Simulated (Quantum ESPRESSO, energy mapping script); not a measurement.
## Spin model of MnSe from collinear orders

Aim: the exchange couplings of MnSe from the energies of a few collinear orders, and the ordering temperature that they give.

Method: PBE with U = 4 eV on Mn d, ortho-atomic projectors; plane waves, U on orthogonalised atomic orbitals unless named otherwise, collinear spin, no spin–orbit coupling, in Quantum ESPRESSO 7.5.

## (1) Set-up

The structure is hexagonal, space group P6_3/mmc (No. 194). Conventional cell: a = 3.859 Å, b = 3.859 Å, c = 5.972 Å, α = 90.00°, β = 90.00°, γ = 120.00°. Nearest to Mn lie 6 Se at 2.68 Å and 2 Mn at 2.99 Å. Se has 6 Mn at 2.68 Å nearest. Farther neighbours and most contacts between anions are not listed.

As a file:

```cif
data_structure
_symmetry_space_group_name_H-M 'P6_3/mmc'
_symmetry_Int_Tables_number 194
_cell_length_a 3.8594
_cell_length_b 3.8594
_cell_length_c 5.9724
_cell_angle_alpha 90.000
_cell_angle_beta 90.000
_cell_angle_gamma 120.000
_cell_volume 77.04
loop_
_atom_site_label
_atom_site_type_symbol
_atom_site_symmetry_multiplicity
_atom_site_Wyckoff_symbol
_atom_site_fract_x
_atom_site_fract_y
_atom_site_fract_z
_atom_site_occupancy
Mn1 Mn 2 a 0.00000 0.00000 0.00000 1
Se1 Se 2 d 0.66667 0.33333 0.25000 1
```

The cell comes from a database of computed structures, and need not be the one that the compound takes in experiment.

A Hubbard U penalises fractional filling of the shell. It raises the cost of virtual hops to the neighbours, so couplings that rest on such hops usually weaken. These runs use Quantum ESPRESSO.

## (2) Which atoms carry moments

One run in the crystal's own cell, under PBE with U = 3 eV on Mn d, ortho-atomic projectors, Quantum ESPRESSO with GBRV potentials, shows which elements keep a moment. Transition or f elements with 0.3 μB or more enter the spin model; moments induced on other atoms do not.

Input file pw.in:

```
&control
  calculation = 'scf'
  prefix = 'pw'
  outdir = './tmp/'
  pseudo_dir = './pseudo/'
  verbosity = 'low'
/
&system
  ibrav = 0
  nat = 4
  ntyp = 2
  ecutwfc = 45
  ecutrho = 360
  nbnd = 38
  occupations = 'smearing'
  smearing = 'fd'
  degauss = 0.00367493
  nspin = 2
  starting_magnetization(1) = 0.3000
/
&electrons
  conv_thr = 1.0e-08
  electron_maxstep = 120
  mixing_beta = 0.3
  mixing_mode = 'plain'
/
ATOMIC_SPECIES
  Mn 54.9380 Mn.upf
  Se 78.9710 Se.upf
CELL_PARAMETERS angstrom
  3.85936980 0.00000000 0.00000000
  -1.92968490 3.34231229 0.00000000
  0.00000000 0.00000000 5.97241100
ATOMIC_POSITIONS crystal
  Mn 0.00000000 0.00000000 0.00000000
  Mn 0.00000000 0.00000000 0.50000000
  Se 0.66666667 0.33333333 0.25000000
  Se 0.33333333 0.66666667 0.75000000
K_POINTS automatic
  6 6 4 0 0 0
HUBBARD {ortho-atomic}
U Mn-3d 3
```

The run is started by

```console
$ OMP_NUM_THREADS=1 mpirun -n 8 pw.x -nk 8 -in pw.in > pw.out
```

The log of the run:

```text
Program PWSCF v.7.5 starts
[...]
unit-cell volume          =     519.8879 (a.u.)^3
     number of atoms/cell      =            4
[...]
number of electrons       =        42.00
     number of Kohn-Sham states=           38
     kinetic-energy cutoff     =      45.0000  Ry
     charge density cutoff     =     360.0000  Ry
     scf convergence threshold =      1.0E-08
[...]
Exchange-correlation= SLA  PW   PBE  PBE
[...]
Hubbard projectors: ortho-atomic
     Hubbard parameters of DFT+U (Dudarev formulation) in eV:
[...]
atomic species   magnetization
[...]
24 Sym. Ops., with inversion, found (12 have fractional translation)
[...]
number of k points=    21  Fermi-Dirac smearing, width (Ry)=  0.0037
[...]
Number of occupied Hubbard levels =   10.0000
     Atomic wfc used for Hubbard projectors are orthogonalized
[...]
iteration #  1     ecut=    45.00 Ry     beta= 0.30
[...]
Number of occupied Hubbard levels =   10.0272
     total energy              =    -509.42219020 Ry
     estimated scf accuracy    <       0.94767356 Ry
     total magnetization       =     9.95 Bohr mag/cell
     absolute magnetization    =     9.95 Bohr mag/cell
     iteration #  2     ecut=    45.00 Ry     beta= 0.30
[...]
total energy              =    -509.60088158 Ry
     estimated scf accuracy    <       0.03461535 Ry
     total magnetization       =     9.93 Bohr mag/cell
     absolute magnetization    =     9.93 Bohr mag/cell
     iteration #  3     ecut=    45.00 Ry     beta= 0.30
[...]
total energy              =    -509.61407084 Ry
     estimated scf accuracy    <       0.01689286 Ry
     total magnetization       =     9.92 Bohr mag/cell
     absolute magnetization    =     9.92 Bohr mag/cell
[...]
total energy              =    -509.61588726 Ry
[...]
iteration #  9     ecut=    45.00 Ry     beta= 0.30
[...]
total energy              =    -509.61588726 Ry
     estimated scf accuracy    <       0.00000084 Ry
     total magnetization       =     9.96 Bohr mag/cell
     absolute magnetization    =     9.96 Bohr mag/cell
     iteration # 10     ecut=    45.00 Ry     beta= 0.30
[...]
Magnetic moment per site  (integrated on atomic sphere of radius R)
     atom   1 (R=0.287)  charge= 13.3217  magn=  4.4700
     atom   2 (R=0.287)  charge= 13.3217  magn=  4.4700
     atom   3 (R=0.287)  charge=  4.3278  magn=  0.1354
[...]
occupation matrix ns (before diag.):
[...]
-0.000  0.000  0.047  0.058  0.000
      -0.000  0.047 -0.000  0.000  0.058
     Number of occupied Hubbard levels =   10.5913
 ------ SPIN UP ------------
          k = 0.0000 0.0000 0.0000 (  2659 PWs)   bands (ev):
   -72.2279 -72.2237 -41.0000 -40.9578 -40.9578 -40.9528 -40.9528 -40.9451
    -4.3522  -2.8832   3.1183   4.0420   4.0420   4.3035   4.9113   4.9113
     5.0922   5.0922   5.5983   5.5983   6.8153   8.7140   8.7140   9.3309
[...]
18.8136  19.4506  19.4506  19.4666  19.6823  20.1907
          k = 0.0000 0.0000 0.1615 (  2652 PWs)   bands (ev):
[...]
17.8544  18.1702  20.3508  20.8615  20.8955  21.2997
          k = 0.0000 0.0000-0.3231 (  2664 PWs)   bands (ev):
[...]
17.2587  17.2587  20.9320  20.9320  22.6178  22.6178
          k = 0.0000 0.1925 0.0000 (  2641 PWs)   bands (ev):
[...]
k = 0.0000 0.1925-0.3231 (  2650 PWs)   bands (ev):
[...]
k = 0.0000 0.3849-0.3231 (  2644 PWs)   bands (ev):
[...]
k = 0.0000-0.5774 0.0000 (  2634 PWs)   bands (ev):
[...]
k = 0.0000-0.5774 0.1615 (  2650 PWs)   bands (ev):
[...]
k = 0.0000-0.5774-0.3231 (  2652 PWs)   bands (ev):
[...]
------ SPIN DOWN ----------
[...]
k = 0.0000-0.5774 0.0000 (  2634 PWs)   bands (ev):
[...]
k = 0.0000-0.5774 0.1615 (  2650 PWs)   bands (ev):
[...]
k = 0.0000-0.5774-0.3231 (  2652 PWs)   bands (ev):
[...]
k = 0.1667 0.4811-0.3231 (  2660 PWs)   bands (ev):
[...]
k = 0.3333 0.5774 0.0000 (  2634 PWs)   bands (ev):
[...]
k = 0.3333 0.5774 0.1615 (  2652 PWs)   bands (ev):
[...]
19.0015  20.3915  22.0090  22.0090  23.1094  23.1094
          k = 0.3333 0.5774-0.3231 (  2658 PWs)   bands (ev):
[...]
12.0498  12.0498  12.1640  12.1640  12.5864  12.5864  12.8732  12.8732
    14.0043  14.0043  15.3381  15.3381  16.0745  16.0745  18.8743  18.8743
    19.1701  19.1701  21.6556  21.6556  24.7251  24.7251
     the Fermi energy is    10.4407 ev
!    total energy              =    -509.61588751 Ry
     estimated scf accuracy    <          2.0E-09 Ry
     smearing contrib. (-TS)   =      -0.00026183 Ry
     internal energy E=F+TS    =    -509.61562568 Ry
     The total energy is F=E-TS. E is the sum of the following terms:
     one-electron contribution =    -281.52029431 Ry
     hartree contribution      =     156.07436117 Ry
     xc contribution           =    -113.14450256 Ry
     ewald contribution        =    -271.09967681 Ry
     Hubbard energy            =       0.07448682 Ry
     total magnetization       =     9.96 Bohr mag/cell
     absolute magnetization    =     9.96 Bohr mag/cell
     convergence has been achieved in  10 iterations
=------------------------------------------------------------------------------=
   JOB DONE.
=------------------------------------------------------------------------------=
```

The job ended after 14 s (8 MPI ranks of Arm Neoverse V1, shared host; peak memory 0.97 GiB; 1.9 min of CPU time).

Spin moment in the sphere by atom:

```csv
atom,spin moment in the sphere (μB)
Mn1,4.47
Mn2,4.47
Se3,0.14
Se4,0.14
```

The run ends ferromagnetic; Mn carries the moments.

## (3) Parallel start in cell A (4 atoms)

Each cell gets its own parallel run on the same mesh, so that most of the mesh error cancels in the differences.

The potential files are GBRV's for PBE; pw.x takes the functional from them.

Edit pw.in of step 2 so:

```diff
@@ -39,4 +39,4 @@
 K_POINTS automatic
-  6 6 4 0 0 0
+  9 9 5 0 0 0
 HUBBARD {ortho-atomic}
-U Mn-3d 3
+U Mn-3d 4
```

The log of the run:

```text
[banner, memory and clock lines left out]
Program PWSCF v.7.5 starts
[...]
unit-cell volume          =     519.8879 (a.u.)^3
     number of atoms/cell      =            4
[...]
number of electrons       =        42.00
     number of Kohn-Sham states=           38
     kinetic-energy cutoff     =      45.0000  Ry
     charge density cutoff     =     360.0000  Ry
     scf convergence threshold =      1.0E-08
[...]
Exchange-correlation= SLA  PW   PBE  PBE
[...]
Hubbard projectors: ortho-atomic
     Hubbard parameters of DFT+U (Dudarev formulation) in eV:
[...]
atomic species   magnetization
[...]
24 Sym. Ops., with inversion, found (12 have fractional translation)
[...]
number of k points=    36  Fermi-Dirac smearing, width (Ry)=  0.0037
[...]
Number of occupied Hubbard levels =   10.0000
     Atomic wfc used for Hubbard projectors are orthogonalized
[...]
iteration #  1     ecut=    45.00 Ry     beta= 0.30
[...]
Number of occupied Hubbard levels =   10.0301
     total energy              =    -509.41615379 Ry
     estimated scf accuracy    <       0.91338995 Ry
     total magnetization       =    10.00 Bohr mag/cell
     absolute magnetization    =    10.00 Bohr mag/cell
     iteration #  2     ecut=    45.00 Ry     beta= 0.30
[...]
total energy              =    -509.57677571 Ry
     estimated scf accuracy    <       0.04059036 Ry
     total magnetization       =    10.00 Bohr mag/cell
     absolute magnetization    =    10.00 Bohr mag/cell
     iteration #  3     ecut=    45.00 Ry     beta= 0.30
[...]
total energy              =    -509.59142203 Ry
     estimated scf accuracy    <       0.01722560 Ry
     total magnetization       =    10.00 Bohr mag/cell
     absolute magnetization    =    10.00 Bohr mag/cell
     iteration #  4     ecut=    45.00 Ry     beta= 0.30
[...]
total energy              =    -509.59266122 Ry
     estimated scf accuracy    <       0.00236873 Ry
     total magnetization       =    10.00 Bohr mag/cell
     absolute magnetization    =    10.00 Bohr mag/cell
     iteration #  5     ecut=    45.00 Ry     beta= 0.30
[...]
total energy              =    -509.59295915 Ry
     estimated scf accuracy    <       0.00020706 Ry
     total magnetization       =    10.00 Bohr mag/cell
     absolute magnetization    =    10.00 Bohr mag/cell
     iteration #  6     ecut=    45.00 Ry     beta= 0.30
[...]
total energy              =    -509.59306588 Ry
     estimated scf accuracy    <       0.00002991 Ry
     total magnetization       =    10.00 Bohr mag/cell
     absolute magnetization    =    10.00 Bohr mag/cell
     iteration #  7     ecut=    45.00 Ry     beta= 0.30
[...]
total energy              =    -509.59305081 Ry
     estimated scf accuracy    <       0.00003553 Ry
     total magnetization       =    10.00 Bohr mag/cell
     absolute magnetization    =    10.00 Bohr mag/cell
     iteration #  8     ecut=    45.00 Ry     beta= 0.30
[...]
total energy              =    -509.59306120 Ry
     estimated scf accuracy    <       0.00000158 Ry
     total magnetization       =    10.00 Bohr mag/cell
     absolute magnetization    =    10.00 Bohr mag/cell
     iteration #  9     ecut=    45.00 Ry     beta= 0.30
[...]
total energy              =    -509.59306199 Ry
     estimated scf accuracy    <       0.00000004 Ry
     total magnetization       =    10.00 Bohr mag/cell
     absolute magnetization    =    10.00 Bohr mag/cell
     iteration # 10     ecut=    45.00 Ry     beta= 0.30
[...]
total energy              =    -509.59306206 Ry
     estimated scf accuracy    <       0.00000004 Ry
     total magnetization       =    10.00 Bohr mag/cell
     absolute magnetization    =    10.00 Bohr mag/cell
     iteration # 11     ecut=    45.00 Ry     beta= 0.30
[...]
Magnetic moment per site  (integrated on atomic sphere of radius R)
     atom   1 (R=0.287)  charge= 13.3099  magn=  4.5123
     atom   2 (R=0.287)  charge= 13.3099  magn=  4.5123
     atom   3 (R=0.287)  charge=  4.3379  magn=  0.1172
     atom   4 (R=0.287)  charge=  4.3379  magn=  0.1172
     End of self-consistent calculation
     =================== HUBBARD OCCUPATIONS ===================
     ------------------------ ATOM    1 ------------------------
     Tr[ns(  1)] (up, down, total) =   4.96836  0.29526  5.26362
     Atomic magnetic moment for atom   1 =   4.67311
     SPIN  1
     eigenvalues:
       0.990  0.993  0.993  0.996  0.996
     eigenvectors (columns):
      -1.000  0.000 -0.000 -0.000  0.000
      -0.000  0.715 -0.179 -0.505 -0.450
      -0.000 -0.179 -0.715  0.450 -0.505
      -0.000  0.164  0.656  0.490 -0.550
      -0.000 -0.656  0.164 -0.550 -0.490
     occupation matrix ns (before diag.):
       0.990 -0.000 -0.000 -0.000 -0.000
      -0.000  0.994 -0.000  0.000  0.002
      -0.000 -0.000  0.994  0.002 -0.000
      -0.000  0.000  0.002  0.995  0.000
[...]
SPIN  2
     eigenvalues:
[...]
eigenvectors (columns):
[...]
occupation matrix ns (before diag.):
[...]
------------------------ ATOM    2 ------------------------
     Tr[ns(  2)] (up, down, total) =   4.96836  0.29526  5.26362
     Atomic magnetic moment for atom   2 =   4.67311
     SPIN  1
     eigenvalues:
[...]
eigenvectors (columns):
[...]
occupation matrix ns (before diag.):
[...]
SPIN  2
     eigenvalues:
[...]
eigenvectors (columns):
[...]
occupation matrix ns (before diag.):
       0.030 -0.000 -0.000 -0.000 -0.000
      -0.000  0.081 -0.000  0.000  0.044
      -0.000 -0.000  0.081  0.044  0.000
      -0.000  0.000  0.044  0.051  0.000
      -0.000  0.044  0.000  0.000  0.051
     Number of occupied Hubbard levels =   10.5272
 ------ SPIN UP ------------
          k = 0.0000 0.0000 0.0000 (  2659 PWs)   bands (ev):
   -72.3461 -72.3420 -41.1190 -41.0716 -41.0716 -41.0666 -41.0666 -41.0643
    -4.3114  -2.8328   2.9752   3.5741   3.5741   3.7206   4.3286   4.3286
     4.5059   4.5059   4.9969   4.9969   6.3747   8.7514   8.7514   9.3792
    10.1879  10.1879  11.4867  12.4093  15.7739  15.7739  18.5433  18.5433
    18.7962  19.4385  19.4385  19.4536  19.6872  20.1913
          k = 0.0000 0.0000 0.1292 (  2646 PWs)   bands (ev):
   -72.3456 -72.3424 -41.1138 -41.0711 -41.0711 -41.0696 -41.0671 -41.0671
    -4.2028  -3.0242   3.2662   3.6561   3.6561   3.8047   4.3746   4.3746
     4.4205   4.4205   4.8915   4.8915   6.2910   8.4452   8.9403   8.9403
    10.0918  10.0918  12.3277  12.6427  15.8016  15.8016  17.5137  17.5137
    18.1249  18.4297  20.3149  20.6292  20.6292  20.6868
          k = 0.0000 0.0000 0.2585 (  2664 PWs)   bands (ev):
   -72.3445 -72.3432 -41.1004 -41.0835 -41.0699 -41.0699 -41.0684 -41.0684
    -3.8956  -3.4552   3.8060   3.8815   3.8815   3.9529   4.1793   4.1793
[...]
17.2893  17.5195  20.6520  21.1081  21.8303  21.8304
          k = 0.0000 0.1283 0.0000 (  2661 PWs)   bands (ev):
[...]
17.7608  19.1963  19.4014  19.7031  20.8975  21.2547
          k = 0.0000 0.1283 0.1292 (  2655 PWs)   bands (ev):
[...]
17.8496  18.9092  19.5317  20.0349  20.9712  21.4025
          k = 0.0000 0.1283 0.2585 (  2657 PWs)   bands (ev):
[...]
17.3356  18.2706  20.2948  21.0641  21.2336  22.1146
          k = 0.0000 0.2566 0.0000 (  2641 PWs)   bands (ev):
[...]
17.5478  18.7960  19.9667  20.4773  21.7178  22.9686
          k = 0.0000 0.2566 0.1292 (  2650 PWs)   bands (ev):
[...]
17.6331  18.3814  19.8750  20.3538  22.0787  23.1478
          k = 0.0000 0.2566 0.2585 (  2636 PWs)   bands (ev):
[...]
17.4883  18.1936  19.5573  20.9170  21.3241  22.4686
          k = 0.0000 0.3849 0.0000 (  2658 PWs)   bands (ev):
[...]
18.3674  19.3078  21.0997  21.6686  21.9725  23.7909
[...]
[... cut ...]
[...]
k = 0.2222 0.5132 0.1292 (  2650 PWs)   bands (ev):
[...]
19.5385  21.0113  21.8081  22.5490  23.0726  24.0925
          k = 0.2222 0.5132 0.2585 (  2665 PWs)   bands (ev):
[...]
19.6559  19.8339  21.9915  22.6550  23.9526  24.7173
          k = 0.3333 0.5774 0.0000 (  2634 PWs)   bands (ev):
[...]
18.7675  21.1647  21.1647  22.3546  22.8979  22.8979
          k = 0.3333 0.5774 0.1292 (  2658 PWs)   bands (ev):
[...]
13.6207  13.6207  14.8132  17.0726  17.0726  17.3466  18.3629  18.9753
    18.9753  20.8694  21.9969  21.9969  22.8279  22.8279
          k = 0.3333 0.5774 0.2585 (  2670 PWs)   bands (ev):
   -67.2257 -67.2241 -36.1035 -36.0828 -36.0635 -36.0635 -36.0613 -36.0613
    -2.5953  -2.5953   5.0751   5.3022   5.3022   5.6996   7.7777   7.7777
    12.4089  12.4377  12.4377  12.6591  12.9266  12.9266  13.3102  13.3102
    14.1237  14.1237  15.4878  15.6797  15.6797  16.6696  18.6608  19.1632
    19.1632  19.3230  21.7410  21.7410  24.3394  24.3394
     the Fermi energy is    10.5486 ev
!    total energy              =    -509.59306211 Ry
     estimated scf accuracy    <          2.4E-10 Ry
     smearing contrib. (-TS)   =      -0.00001530 Ry
     internal energy E=F+TS    =    -509.59304680 Ry
     The total energy is F=E-TS. E is the sum of the following terms:
     one-electron contribution =    -281.35090312 Ry
     hartree contribution      =     155.93058439 Ry
     xc contribution           =    -113.16112640 Ry
     ewald contribution        =    -271.09967681 Ry
     Hubbard energy            =       0.08807514 Ry
     total magnetization       =    10.00 Bohr mag/cell
     absolute magnetization    =    10.00 Bohr mag/cell
     convergence has been achieved in  11 iterations
```

Elapsed: 22 s, on 8 MPI ranks; peak memory 1 GiB; 3 min of CPU time.

Spin moment in the sphere by atom:

```csv
atom,spin moment in the sphere (μB)
Mn1,4.51
Mn2,4.51
Se3,0.12
Se4,0.12
```

The run ends ferromagnetic.

(Part 1 of 2 ends here.)

[Logs and program files are shortened in this print: banners, set-up blocks, solver, clock and traceback lines can be left out without a mark of their own.]

[Logs are printed without paths, hosts, clocks, repeated set-up lines and the standing remarks that a program may print on its own settings, such as how far it seeks lower states.]

[Hosts, paths, dates, database ids (printed as entryN), source tags and the programs' standing remarks are cut or masked in the printed files.]

[Where a cell is said to come from a database of computed structures, the database is the Materials Project.]
